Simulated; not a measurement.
**GaN (F-43m): C_N, q = 0**

Aim: the structure, spin and electronic states of C_N in GaN (F-43m) with charge 0. The model is a cell of 54 host atoms with 1 N taken out and 1 C put in.

Method: plane-wave PAW DFT, r2SCAN; relaxation and single points of a defect supercell.

## 1. The starting structure

The cell holds 54 atoms: 27 Ga, 26 N and 1 C. Cell: a = 9.542 Å, b = 9.542 Å, c = 9.542 Å, α = 60.0°, β = 60.0°, γ = 60.0°. It derives from GaN (space group F-43m). Nearest the centre at fractional (0.417, 0.417, 0.417): C28 at 0.00 Å, Ga29 at 1.95 Å, Ga45 at 1.95 Å, Ga33 at 1.95 Å, Ga27 at 1.95 Å, N46 at 3.18 Å, N34 at 3.18 Å, N16 at 3.18 Å.

As a file:

```xyz
54
Lattice="0.0000 6.7473 6.7473 6.7473 0.0000 6.7473 6.7473 6.7473 0.0000" Properties=species:S:1:pos:R:3 pbc="T T T"
Ga    0.0000    0.0000    0.0000
N     1.1245    1.1245    1.1245
Ga    2.2491    2.2491    0.0000
N     3.3736    3.3736    1.1245
Ga    4.4982    4.4982    0.0000
N     5.6227    5.6227    1.1245
Ga    2.2491    0.0000    2.2491
N     3.3736    1.1245    3.3736
Ga    4.4982    2.2491    2.2491
N     5.6227    3.3736    3.3736
Ga    6.7473    4.4982    2.2491
N     7.8718    5.6227    3.3736
Ga    4.4982    0.0000    4.4982
N     5.6227    1.1245    5.6227
Ga    6.7473    2.2491    4.4982
N     7.8718    3.3736    5.6227
Ga    8.9964    4.4982    4.4982
N    10.1209    5.6227    5.6227
Ga    0.0000    2.2491    2.2491
N     1.1245    3.3736    3.3736
Ga    2.2491    4.4982    2.2491
N     3.3736    5.6227    3.3736
Ga    4.4982    6.7473    2.2491
N     5.6227    7.8718    3.3736
Ga    2.2491    2.2491    4.4982
N     3.3736    3.3736    5.6227
Ga    4.4982    4.4982    4.4982
C     5.6227    5.6227    5.6227
Ga    6.7473    6.7473    4.4982
N     7.8718    7.8718    5.6227
Ga    4.4982    2.2491    6.7473
N     5.6227    3.3736    7.8718
Ga    6.7473    4.4982    6.7473
N     7.8718    5.6227    7.8718
Ga    8.9964    6.7473    6.7473
N    10.1209    7.8718    7.8718
Ga    0.0000    4.4982    4.4982
N     1.1245    5.6227    5.6227
Ga    2.2491    6.7473    4.4982
N     3.3736    7.8718    5.6227
Ga    4.4982    8.9964    4.4982
N     5.6227   10.1209    5.6227
Ga    2.2491    4.4982    6.7473
N     3.3736    5.6227    7.8718
Ga    4.4982    6.7473    6.7473
N     5.6227    7.8718    7.8718
Ga    6.7473    8.9964    6.7473
N     7.8718   10.1209    7.8718
Ga    4.4982    4.4982    8.9964
N     5.6227    5.6227   10.1209
Ga    6.7473    6.7473    8.9964
N     7.8718    7.8718   10.1209
Ga    8.9964    8.9964    8.9964
N    10.1209   10.1209   10.1209
```

Screening for the image-charge correction: ε∞ = 6.00, ε0 = 10.56, computed on the host (DFPT, PBEsol, on the r2SCAN cell), and a cell off the functional's own equilibrium shifts the ionic part.

The cell's shortest repeat is 9.5 Å.

Spin is on, and the cell's moment is fixed at 1 μB.

## 2. Relaxing the atoms, r2SCAN

Random displacements of about 0.05 Å break the site symmetry at the start, so that the relaxation can reach a distorted minimum if there is one. Forces are taken on a 2×2×2 shifted mesh. The electron count is odd, so at least one spin is unpaired; this run locks the moment at 1 μB.

Contents of q0_M1.relax/input.yaml:

```yaml
crystal:
  lattice:
    - [0.0, 6.74729083, 6.74729083]
    - [6.74729083, 0.0, 6.74729083]
    - [6.74729083, 6.74729083, 0.0]
  atoms:
    - { symbol: Ga, position: [0.0, 0.0, 0.0] }
    - { symbol: "N", position: [0.08333333, 0.08333333, 0.08333333] }
    - { symbol: Ga, position: [0.0, 0.0, 0.33333333] }
    - { symbol: "N", position: [0.08333333, 0.08333333, 0.41666667] }
    - { symbol: Ga, position: [0.0, 0.0, 0.66666667] }
    - { symbol: "N", position: [0.08333333, 0.08333333, 0.75] }
    - { symbol: Ga, position: [0.0, 0.33333333, 0.0] }
    - { symbol: "N", position: [0.08333333, 0.41666667, 0.08333333] }
    - { symbol: Ga, position: [0.0, 0.33333333, 0.33333333] }
    - { symbol: "N", position: [0.08333333, 0.41666667, 0.41666667] }
    - { symbol: Ga, position: [0.0, 0.33333333, 0.66666667] }
    - { symbol: "N", position: [0.08333333, 0.41666667, 0.75] }
    - { symbol: Ga, position: [0.0, 0.66666667, 0.0] }
    - { symbol: "N", position: [0.08333333, 0.75, 0.08333333] }
    - { symbol: Ga, position: [0.0, 0.66666667, 0.33333333] }
    - { symbol: "N", position: [0.08333333, 0.75, 0.41666667] }
    - { symbol: Ga, position: [0.0, 0.66666667, 0.66666667] }
    - { symbol: "N", position: [0.08333333, 0.75, 0.75] }
    - { symbol: Ga, position: [0.33333333, 0.0, 0.0] }
    - { symbol: "N", position: [0.41666667, 0.08333333, 0.08333333] }
    - { symbol: Ga, position: [0.33333333, 0.0, 0.33333333] }
    - { symbol: "N", position: [0.41666667, 0.08333333, 0.41666667] }
    - { symbol: Ga, position: [0.33333333, 0.0, 0.66666667] }
    - { symbol: "N", position: [0.41666667, 0.08333333, 0.75] }
    - { symbol: Ga, position: [0.33333333, 0.33333333, 0.0] }
    - { symbol: "N", position: [0.41666667, 0.41666667, 0.08333333] }
    - { symbol: Ga, position: [0.33333333, 0.33333333, 0.33333333] }
    - { symbol: C, position: [0.41666667, 0.41666667, 0.41666667] }
    - { symbol: Ga, position: [0.33333333, 0.33333333, 0.66666667] }
    - { symbol: "N", position: [0.41666667, 0.41666667, 0.75] }
    - { symbol: Ga, position: [0.33333333, 0.66666667, 0.0] }
    - { symbol: "N", position: [0.41666667, 0.75, 0.08333333] }
    - { symbol: Ga, position: [0.33333333, 0.66666667, 0.33333333] }
    - { symbol: "N", position: [0.41666667, 0.75, 0.41666667] }
    - { symbol: Ga, position: [0.33333333, 0.66666667, 0.66666667] }
    - { symbol: "N", position: [0.41666667, 0.75, 0.75] }
    - { symbol: Ga, position: [0.66666667, 0.0, 0.0] }
    - { symbol: "N", position: [0.75, 0.08333333, 0.08333333] }
    - { symbol: Ga, position: [0.66666667, 0.0, 0.33333333] }
    - { symbol: "N", position: [0.75, 0.08333333, 0.41666667] }
    - { symbol: Ga, position: [0.66666667, 0.0, 0.66666667] }
    - { symbol: "N", position: [0.75, 0.08333333, 0.75] }
    - { symbol: Ga, position: [0.66666667, 0.33333333, 0.0] }
    - { symbol: "N", position: [0.75, 0.41666667, 0.08333333] }
    - { symbol: Ga, position: [0.66666667, 0.33333333, 0.33333333] }
    - { symbol: "N", position: [0.75, 0.41666667, 0.41666667] }
    - { symbol: Ga, position: [0.66666667, 0.33333333, 0.66666667] }
    - { symbol: "N", position: [0.75, 0.41666667, 0.75] }
    - { symbol: Ga, position: [0.66666667, 0.66666667, 0.0] }
    - { symbol: "N", position: [0.75, 0.75, 0.08333333] }
    - { symbol: Ga, position: [0.66666667, 0.66666667, 0.33333333] }
    - { symbol: "N", position: [0.75, 0.75, 0.41666667] }
    - { symbol: Ga, position: [0.66666667, 0.66666667, 0.66666667] }
    - { symbol: "N", position: [0.75, 0.75, 0.75] }
  host:
    repeats: [3, 3, 3]
    atoms:
      - { symbol: Ga, position: [0.0, 0.0, 0.0] }
      - { symbol: "N", position: [0.25, 0.25, 0.25] }
basis:
  ecutwfc: 500
  xc_grid: 2
hamiltonian:
  xc: r2scan
  pseudopotentials: { kind: paw, paw: { folder: soft_1 } }
kpoints:
  mp_grid: { grid: [2, 2, 2], shift: [0.5, 0.5, 0.5] }
magnetization:
  spin_polarized: true
  initial_magnetization: 1
  spin_locking: { lock_magnetization: hard }
scf:
  occupations: { method: fixed }
  max_iter: 60
output:
  forces: true
  charged_corrections:
    epsilon: 6.0
    static_epsilon: 10.56
    defect_position: [0.416667, 0.416667, 0.416667]
relax:
  f_tol: 0.02
  max_steps: 80
  random_displacement: { amplitude: 0.05, seed: 6412 }
checkpoint:
  write: "../q0_M1.relax.run"
  compress: false
  write_wavefunctions: true
  write_every: 100000
```

Command:

```sh
$ dft run input.yaml --threads 4 --pin off --max-ram 15073MiB --backend cpu --events-out ev --progress --plain --runs-dir out
```

Numbers of over 12 decimals in the logs are rounded to 6 here.

Log:

```text
[... repeated set-up lines and file paths are left out, and long positions are rounded to six places ...]
Warning: This run holds its total moment fixed (magnetization.spin_locking.lock_magnetization: hard) and mixes its density by anderson or broyden (scf.mixing.algorithm, typed or taken by auto). [...]
Engine: dft, aarch64-unknown-linux-gnu
Pseudopotentials: kind: paw
Pseudopotential: Ga, paw, valence charge 13, recommended cutoff 500 eV (meta_gga), soft_1/Ga.paw
Pseudopotential: N, paw, valence charge 5, recommended cutoff 500 eV (meta_gga), soft_1/N.paw
Pseudopotential: C, paw, valence charge 4, recommended cutoff 500 eV (meta_gga), soft_1/C.paw
Functional definition: r2SCAN
  parameter k0 = 0.174
  parameter k1 = 0.065
  parameter a1 = 4.9479
  exchange = r2scan_x(k0 = k0, k1 = k1, a1 = a1)
  correlation = r2scan_c
Crystal: 54 atoms, lattice volume = 614.353 Å³
Basis set: ecut = 500 eV, 15593 PW (Γ), exchange–correlation on 144×144×144 points (8 copies of the dense FFT grid, shifted against one another)
Bands: 297, of which v1, the nominal top of the filled ones, is band 243 counted from 1 (242 counted from 0)
Symmetry: 1 space group operations
k-points: 4 of 8 (time reversal used)
Non-local potential: Ga, projectors of the file, l = 0: 2, l = 1: 2, l = 2: 3, l = 3: 1
Non-local potential: N, projectors of the file, l = 0: 2, l = 1: 2, l = 2: 1
Non-local potential: C, projectors of the file, l = 0: 2, l = 1: 2, l = 2: 1
PAW form: soft (Blöchl's): semilocal exchange-correlation on the pseudo side does not see the compensation charge
PAW frozen core: Ga, regenerated for the run's functional (the file was generated under x = pbe(κ = 0.804, μ = 0.219515), c = pbe(β = 0.066725))
PAW frozen core: N, regenerated for the run's functional (the file was generated under x = pbe(κ = 0.804, μ = 0.219515), c = pbe(β = 0.066725))
PAW frozen core: C, regenerated for the run's functional (the file was generated under x = pbe(κ = 0.804, μ = 0.219515), c = pbe(β = 0.066725))
PAW one-centre angular grid: Ga, 590 points (default); XC on 160 Gauss nodes
PAW one-centre angular grid: N, 302 points (default); XC on 160 Gauss nodes
PAW one-centre angular grid: C, 302 points (default); XC on 219 of its mesh's 2255 points in the sphere
Initial density: superposition of atomic densities (chi_scale 0.1, normalization cell, long waves kept (reshape's long-wave potential 0.21 eV rms))
Starting moments: Σ|m| = 1 μB on 54 of 54 sites
Initial wavefunctions: pseudopotential atomic-orbital guess
Functional: x = r2scan, c = r2scan; τ floored in thin density (d = 2e-4 eV/Å³)
SCF iter   1: F=—  HF=-112638.390168 eV  |F-HF|=—  |Δ(HF+E_count)|=         —  Δρ=5.79e-2 (↑5.75e-2 ↓5.79e-2)  dr2=7.39e1  dr2_τ=1.93e0  dr2_m=2.74e-2  M=1.000 μB ∫|m|=1.030 μB  β_m=1.20  ethr=3.10e-3  ⟨swp⟩=4.0  Hψ=6260  notcnv=0  defer=393
preconditioner: auto → Resta (q_TF=auto, 2.623 Å⁻¹)  ε∞=4.4  [insulator: Δε(μ)=0.010 eV  Ē_g=17.794 eV  n_scr=168 (ndim 8)  ℏωp=33.0 eV  f_vac=0.000  ε∞_Penn≈4.4]
spin=Collinear: Resta preconditioning applied to the charge; magnetization (m = ρ↑ − ρ↓) channel mixes plain (no charge-response kernel on spin).
SCF iter   2: F=—  HF=-112626.291228 eV  |F-HF|=—  |Δ(HF+E_count)|=    1.21e1  Δρ=3.71e-2 (↑3.71e-2 ↓3.64e-2)  dr2=2.65e1  dr2_τ=1.00e-1  dr2_m=1.28e-2  M=1.000 μB ∫|m|=1.222 μB  β_m=1.20  ethr=3.10e-3  ⟨swp⟩=2.0  Hψ=3715  notcnv=0  defer=406  κ⁻¹=1.0e0(r=1)
SCF iter   3: F=—  HF=-112623.962831 eV  |F-HF|=—  |Δ(HF+E_count)|=    2.33e0  Δρ=1.70e-2 (↑1.62e-2 ↓1.70e-2)  dr2=3.84e0  dr2_τ=2.30e-2  dr2_m=1.45e-2  M=1.000 μB ∫|m|=1.265 μB  β_m=1.20  ethr=3.10e-3  ⟨swp⟩=2.6  Hψ=3934  notcnv=0  defer=408  κ⁻¹=7.7e-2(r=2)
SCF iter   4: F=—  HF=-112623.984524 eV  |F-HF|=—  |Δ(HF+E_count)|=   2.17e-2  Δρ=1.02e-2 (↑1.02e-2 ↓9.94e-3)  dr2=1.46e0  dr2_τ=1.18e-2  dr2_m=1.14e-3  M=1.000 μB ∫|m|=1.184 μB  β_m=1.20  ethr=7.91e-4  ⟨swp⟩=2.0  Hψ=2619  notcnv=0  defer=415  κ⁻¹=1.1e-2(r=3)
SCF iter   5: F=—  HF=-112623.943214 eV  |F-HF|=—  |Δ(HF+E_count)|=   4.13e-2  Δρ=2.43e-3 (↑2.35e-3 ↓2.43e-3)  dr2=1.19e-1  dr2_τ=1.18e-3  dr2_m=1.48e-3  M=1.000 μB ∫|m|=1.156 μB  β_m=1.20  ethr=3.01e-4  ⟨swp⟩=2.0  Hψ=3190  notcnv=0  defer=418  κ⁻¹=1.2e-3(r=4)
SCF iter   6: F=—  HF=-112623.961640 eV  |F-HF|=—  |Δ(HF+E_count)|=   1.84e-2  Δρ=1.90e-3 (↑1.74e-3 ↓1.90e-3)  dr2=4.52e-2  dr2_τ=3.49e-4  dr2_m=1.57e-4  M=1.000 μB ∫|m|=1.161 μB  β_m=1.20  ethr=2.45e-5  ⟨swp⟩=2.0  Hψ=3420  notcnv=0  defer=420  κ⁻¹=6.8e-4(r=5)
SCF iter   7: F=—  HF=-112623.984312 eV  |F-HF|=—  |Δ(HF+E_count)|=   2.27e-2  Δρ=1.13e-3 (↑1.13e-3 ↓1.05e-3)  dr2=1.29e-2  dr2_τ=7.22e-5  dr2_m=9.79e-5  M=1.000 μB ∫|m|=1.171 μB  β_m=1.20  ethr=9.32e-6  ⟨swp⟩=2.5  Hψ=3826  notcnv=0  defer=420  κ⁻¹=7.7e-5(r=6)
SCF iter   8: F=—  HF=-112623.990572 eV  |F-HF|=—  |Δ(HF+E_count)|=   6.26e-3  Δρ=5.95e-4 (↑5.09e-4 ↓5.95e-4)  dr2=3.42e-3  dr2_τ=1.82e-5  dr2_m=4.38e-5  M=1.000 μB ∫|m|=1.167 μB  β_m=1.20  ethr=2.66e-6  ⟨swp⟩=2.0  Hψ=2726  notcnv=0  defer=420  κ⁻¹=5.0e-5(r=7)
[...]
relax step  15: F+E_penalty+E_count = -112625.18142179 eV  Δ(F+E_penalty+E_count) = +7.338e-3 eV  max|allowed force component| = 1.368e-1 eV/Å  Δτ_max = 0.0331 Å  (10 SCF iters, dr2 threshold 5.14e-7 eV, rejected (line search))
relax step  16: F+E_penalty+E_count = -112625.18897357 eV  Δ(F+E_penalty+E_count) = -2.143e-4 eV  max|allowed force component| = 2.345e-2 eV/Å  Δτ_max = 0.0031 Å  (12 SCF iters, accepted)
relax step  17: F+E_penalty+E_count = -112625.18785727 eV  Δ(F+E_penalty+E_count) = +1.116e-3 eV  max|allowed force component| = 6.055e-2 eV/Å  Δτ_max = 0.0167 Å  (10 SCF iters, dr2 threshold 5.50e-7 eV, rejected (line search))
relax step  18: F+E_penalty+E_count = -112625.18915919 eV  Δ(F+E_penalty+E_count) = -1.856e-4 eV  max|allowed force component| = 1.413e-2 eV/Å  Δτ_max = 0.0032 Å  (10 SCF iters, accepted)
[...]
relax step  19: F+E_penalty+E_count = -112625.18918026 eV  Δ(F+E_penalty+E_count) = -2.107e-5 eV  max|allowed force component| = 1.096e-2 eV/Å  Δτ_max = 0.0048 Å  (9 SCF iters, accepted)
NSCF: frozen V_eff on 4 k-points
the band table was solved once a step of the walk had ended and its energy, with any forces and stress, was formed, with the checks that follow a solve (9211 applications of the Hamiltonian). They found nothing against the state; [...]
iter 1 solved again at ethr=5.48e-12 eV; its pass at ethr=3.10e-3 eV (dr2=2.66e-8 eV) is discarded
SCF iter   1: F=—  HF=-112625.189180 eV  |F-HF|=—  |Δ(HF+E_count)|=         —  Δρ=1.27e-6 (↑1.27e-6 ↓1.17e-6)  dr2=2.67e-8  dr2_τ=1.53e-10  dr2_m=3.06e-10  M=1.000 μB ∫|m|=1.179 μB  β_m=1.20  ethr=5.48e-12  ⟨swp⟩=1.0  Hψ=6608  notcnv=0
SCF iter   2: F=-112625.189180 eV  HF=-112625.189180 eV  |F-HF|=5.89e-9  |Δ(HF+E_count)|=   4.82e-9  Δρ=8.86e-7 (↑8.86e-7 ↓8.45e-7)  dr2=1.36e-8  dr2_τ=7.37e-11  dr2_m=5.14e-11  M=1.000 μB ∫|m|=1.179 μB  ethr=5.48e-12  ⟨swp⟩=2.9  Hψ=4514  notcnv=0
SCF 20 converged in 2 iterations: F = -112625.189180 eV  dr2 = 1.36e-8
NSCF: frozen V_eff on 4 k-points
the band table was solved once a step of the walk had ended and its energy, with any forces and stress, was formed, with the checks that follow a solve (7170 applications of the Hamiltonian). They found nothing against the state; [...]
SCF converged after 2 iterations
Stability not checked: this state was not tested for a lower state beside it, because the mixer in use, unlike msr1, does not test its closes by its own steps (another_mixer; see scf.mixing.algorithm and scf.lower_state_search)
Magnetization: 1.0000 μB (243.0000 up, 242.0000 down)
Absolute magnetization: 1.1790 μB (∫|ρ↑−ρ↓|, with the PAW one-centre terms)
Spin contamination: 0.0042 ħ² per cell (⟨S²⟩ above its minimum at these occupations)
Per-site moments (μB) at R_I (Å): [(-1.5632484132523717e-6, 0.803234), (0.00754902, 0.801260), (0.00193385, 0.799239), [... 51 left out ...]
Free energy (F): -112625.189180 eV
Harris-Foulkes:  -112625.189180 eV  (|F-HF|=5.89e-9)
Internal energy: -112625.189180 eV  (E = F + TS)
E sigma→0 (E₀):  -112625.189180 eV
Fermi energy:    9.742148 (↑ 9.521716, ↓ 9.742148) eV
--- Per-component energies (eV) ---
  E_band       = -407.530087
  E_kinetic    = 6451.954007
  E_local      = -38078.811423  (includes V_loc(G=0)·N_el)
  E_nonlocal   = -1446.239641
  E_hartree    = 24203.247844
  E_xc         = -3116.943372
  E_vxc        = -3763.023413  (∫ρ·V_xc dr)
  E_paw        = -57783.671503  (= ΣΔE_a)
  E_vpaw       = -12182.859024  (= ΣTr[D̂ρ^β])
  E_aug_tail   = 0.000465  (compensation charges beyond the density's cutoff)
  E_vtau       = 204.952866  (kinetic-family band-sum trace: ∫τ·v_τ [+ j·A + Jᵃ·Aᵃ] dr)
  E_ewald      = -42836.299335
  E_core_change = -18.426223  (= ΣΔE_core)
  E_smearing   = -0.000000  (= −TS)
  E_closure    = 0.000000  (closes the sum)
  Σ components = -112625.189180   (vs F -112625.189180, Δ=0.00e0)
--- Forces (eV/Å), atoms counted from 1 ---
  atom   1  Ga     0.00006495    -0.00046721     0.00078025
  atom   2  N      0.00301115    -0.00281306     0.00028190
  [... 9 atoms left out ...]
  atom  12  N     -0.00407804    -0.00175260     0.00294930
  [... 3 atoms left out ...]
  atom  16  N      0.00166560    -0.00053815    -0.00103852
  [... 10 atoms left out ...]
  atom  27  Ga     0.00119306     0.00291719     0.00044277
  atom  28  C      0.00916700    -0.00911102    -0.00365657
  atom  29  Ga    -0.01094919     0.00823073     0.00062180
  atom  30  N      0.00002966     0.00052323     0.00014146
  [... 2 atoms left out ...]
  atom  33  Ga    -0.00834566     0.00064287    -0.00122899
  atom  34  N      0.00128992     0.00059629     0.00080886
  [... 10 atoms left out ...]
  atom  45  Ga     0.00059046     0.00987442    -0.00189326
  atom  46  N      0.00035462    -0.00209702    -0.00271386
  [... 8 atoms left out ...]
  max |Σ_I F_I| component: 2.82e-3 eV/Å
--- Band table (eV; the first three rows and the last of 8) ---
  k-point 0 ↑: bands = ["-7.2721", "-6.8046", "-6.6190", "-6.6163", [... 289 left out ...] "18.7372", "18.9463", "19.0989", "20.1385"]
  k-point 1 ↑: bands = ["-7.0908", "-6.9264", "-6.7827", "-6.6928", [... 289 left out ...] "18.5450", "18.5665", "19.1542", "19.2880"]
  [... further k-points left out ...]
--- Relaxed structure (19 steps of the walk, 17 accepted, 0 SCFs on fresh bases) ---
  F+E_penalty+E_count = -112625.18918026 eV   max|allowed force component| = 1.096e-2 eV/Å
  atoms:
    - { symbol: Ga, position: [0.000130, 0.000259, -0.000645] }
    - { symbol: N, position: [0.083828, 0.083451, 0.082584] }
    [... 9 atoms left out ...]
    - { symbol: N, position: [0.081677, 0.417723, 0.750668] }
    [... 3 atoms left out ...]
    - { symbol: N, position: [0.081879, 0.751431, 0.416785] }
    [... 10 atoms left out ...]
    - { symbol: Ga, position: [0.333561, 0.333239, 0.332376] }
    - { symbol: C, position: [0.417719, 0.415141, 0.414428] }
    - { symbol: Ga, position: [0.332132, 0.336363, 0.667770] }
    - { symbol: N, position: [0.416842, 0.417625, 0.751057] }
    [... 2 atoms left out ...]
    - { symbol: Ga, position: [0.332392, 0.668757, 0.335291] }
    - { symbol: N, position: [0.416928, 0.751941, 0.416721] }
    [... 10 atoms left out ...]
    - { symbol: Ga, position: [0.668127, 0.333978, 0.332654] }
    - { symbol: N, position: [0.752243, 0.416937, 0.415946] }
    [... 8 atoms left out ...]
```

Elapsed: 44 min, on 4 threads of Arm Neoverse V1, shared host; peak memory 6.1 GiB; 2.8 h of CPU time.

Relaxation path:

| step | energy less that of the first step (eV) | largest force component (eV/Å) |
| --- | --- | --- |
| 1 | 0.0000 | 1.6260 |
| 2 | -0.8860 | 0.8403 |
| 3 | -1.1649 | 0.8628 |
| 4 | -1.1808 | 0.3518 |
| 5 | -1.1851 | 0.4177 |
| 6 | -1.1936 | 0.1649 |
| 7 | -1.1967 | 0.0152 |
| 8 | -1.1967 | 0.0152 |
| 9 | -1.1967 | 0.0110 |
| 10 | -1.1967 | 0.0050 |
| 11 | -1.1967 | 0.0078 |
| 12 | -1.1968 | 0.0108 |
| 13 | -1.1969 | 0.0157 |
| 14 | -1.1971 | 0.0227 |
| 15 | -1.1897 | 0.1368 |
| 16 | -1.1973 | 0.0234 |
| 17 | -1.1962 | 0.0605 |
| 18 | -1.1975 | 0.0141 |
| 19 | -1.1975 | 0.0110 |

Relaxation steps 15, 17 were tried and not accepted.

The atoms that moved most (Å, from the sites as typed, ahead of the random displacement, the mean shift of all atoms taken out):

| atom | dx | dy | dz | length |
| --- | --- | --- | --- | --- |
| Ga29 | 0.027 | 0.001 | 0.008 | 0.029 |
| Ga33 | 0.027 | 0.009 | 0.003 | 0.028 |
| C28 | -0.026 | -0.006 | -0.008 | 0.028 |
| N22 | -0.018 | -0.002 | -0.016 | 0.024 |
| N26 | -0.018 | -0.015 | -0.003 | 0.023 |
| N10 | -0.006 | -0.015 | -0.015 | 0.022 |
| N44 | -0.014 | 0.000 | 0.011 | 0.018 |
| N46 | -0.003 | 0.012 | 0.012 | 0.018 |

The largest force component ends at 0.0110 eV/Å, within the tolerance of 0.02 eV/Å. The energy fell by 1.20 eV, counted from the randomly displaced start.

Neighbours of C28 at the end:

| atom | distance (Å) |
| --- | --- |
| Ga27 | 1.933 |
| Ga45 | 1.951 |
| Ga29 | 1.974 |
| Ga33 | 1.977 |
| N24 | 3.180 |
| N22 | 3.181 |
| N26 | 3.181 |
| N32 | 3.182 |
| N40 | 3.183 |
| N44 | 3.186 |
| N10 | 3.192 |
| N16 | 3.207 |
| N12 | 3.208 |
| N46 | 3.208 |
| N30 | 3.220 |
| N34 | 3.221 |

(Continued in part 2 of 2.)

[Logs are printed without paths, hosts, clocks, repeated set-up lines and the standing remarks that a program may print on its own settings, such as how far it seeks lower states.]

[Hosts, paths, dates, database ids (printed as entryN), source tags and the programs' standing remarks are cut or masked in the printed files.]

[A defect's name tells the site on which it was built; relaxed atoms can leave that site.]

[For some hosts the program warned that the k-mesh of the response run may be too coarse for force constants and the static dielectric constant; such warnings are not shown here.]
